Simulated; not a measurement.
# KCaF3, mode at q = (-0.5, -0.5, -0.5) of 97.0i cm⁻¹, pattern of space group no. 167: energy from the parent against largest atomic shift, fitted and tested on a withheld row

System: KCaF3, mode at q = (-0.5, -0.5, -0.5) of 97.0i cm⁻¹, pattern of space group no. 167, 2 K, 2 Ca and 6 F in the cell. Cell as run: a = 6.232, b = 6.232, c = 6.232 Å, angles 90.0, 60.0, 60.0°, 10 atoms. From the study “KCaF3 (Pm-3m): following an unstable mode”.

Method: DFT PBEsol, scalar-relativistic, plane waves, PAW; PAW set soft_1. Settings shared by all rows: cutoff 420 eV. Of the 4 patterns followed to their end from this parent, this one ends 2.31 meV/atom above the lowest, Imma. Another end point lies within 1 meV/atom; how such a difference moves with mesh and cutoff was not tested. Each path keeps the symmetry of its pattern, so a lower phase may lie along a pattern not tried.

Results; the value marked ? is withheld:

```
largest atomic shift (Å)  energy from the parent (meV/atom)
                       0                               0.00
                    0.04                              -0.32
                    0.08                              -1.24
                    0.14                              -3.68
                    0.22                              -8.38
                    0.32                             -14.99
                    0.45                                  ?
                     0.6                              -6.90
```

**Question.** Fit the rows given and predict the energy from the parent at largest atomic shift = 0.45 Å.

**Law.** Measured from the parent, where it is zero, the energy is expanded in even powers of the amplitude, as for a mode whose two signs are alike. In symbols, E = c2 u² + c4 u⁴ + c6 u⁶, with energy from the parent in meV/atom.

**Fit.** Least squares on 6 rows gives c2 = -197.282, c4 = 497.997 and c6 = -8.9788.

```
largest atomic shift (Å)  computed      fit  computed − fit
                    0.04     -0.32   -0.314          -0.006
                    0.08     -1.24   -1.242           0.002
                    0.14     -3.68   -3.675          -0.005
                    0.22     -8.38   -8.383           0.003
                    0.32    -14.99  -14.989          -0.001
                     0.6     -6.90   -6.900           0.000
```

The quadratic term is negative, so the parent is unstable along this mode; the fit's minimum lies at u = 0.446 Å, 19.6 meV/atom down.

**Prediction.** At largest atomic shift = 0.45 Å the law predicts -19.603 meV/atom. The computed value is -19.65 meV/atom, 0.047 below the prediction (0.2 % of it). The row lies between fitted rows, so this is an interpolation. The miss is 14 times the rms residual of the fit, 0.003.

Wall times in the study that this comes from, which may hold more runs than are used here (PBEsol, KCaF3, cutoff 420 eV), all on 4 threads of Arm Neoverse V1, shared host:

| run | atoms | k-mesh | q-mesh | runs | wall time |
| --- | --- | --- | --- | --- | --- |
| SCF | 5 | 4×4×4 | – | 1 | 0.7 s |
| cell relaxation | 5 | 6×6×6 | – | 1 | 5 s |
| cell relaxation | 5 | 8×8×8 | – | 1 | 3.1 s |
| DFPT phonons and Raman tensors | 5 | 8×8×8 | – | 1 | 2.8 min |
| DFPT phonons | 5 | 8×8×8 | 4×4×4 | 3 | 12 to 13 min each |
| SCF | 5 | 8×8×8 | – | 2 | 1.6 to 1.9 s each |
| SCF | 10 | 6×6×6 | – | 16 | 3 to 6.8 s each |
| cell relaxation | 10 | 6×6×6 | – | 2 | 17 to 30 s each |
| DFPT phonons | 10 | 6×6×6 | – | 1 | 7.4 min |

[Logs are printed without paths, hosts, clocks, repeated set-up lines and the standing remarks that a program may print on its own settings, such as how far it seeks lower states.]

[Hosts, paths, dates, database ids (printed as entryN), source tags and the programs' standing remarks are cut or masked in the printed files.]
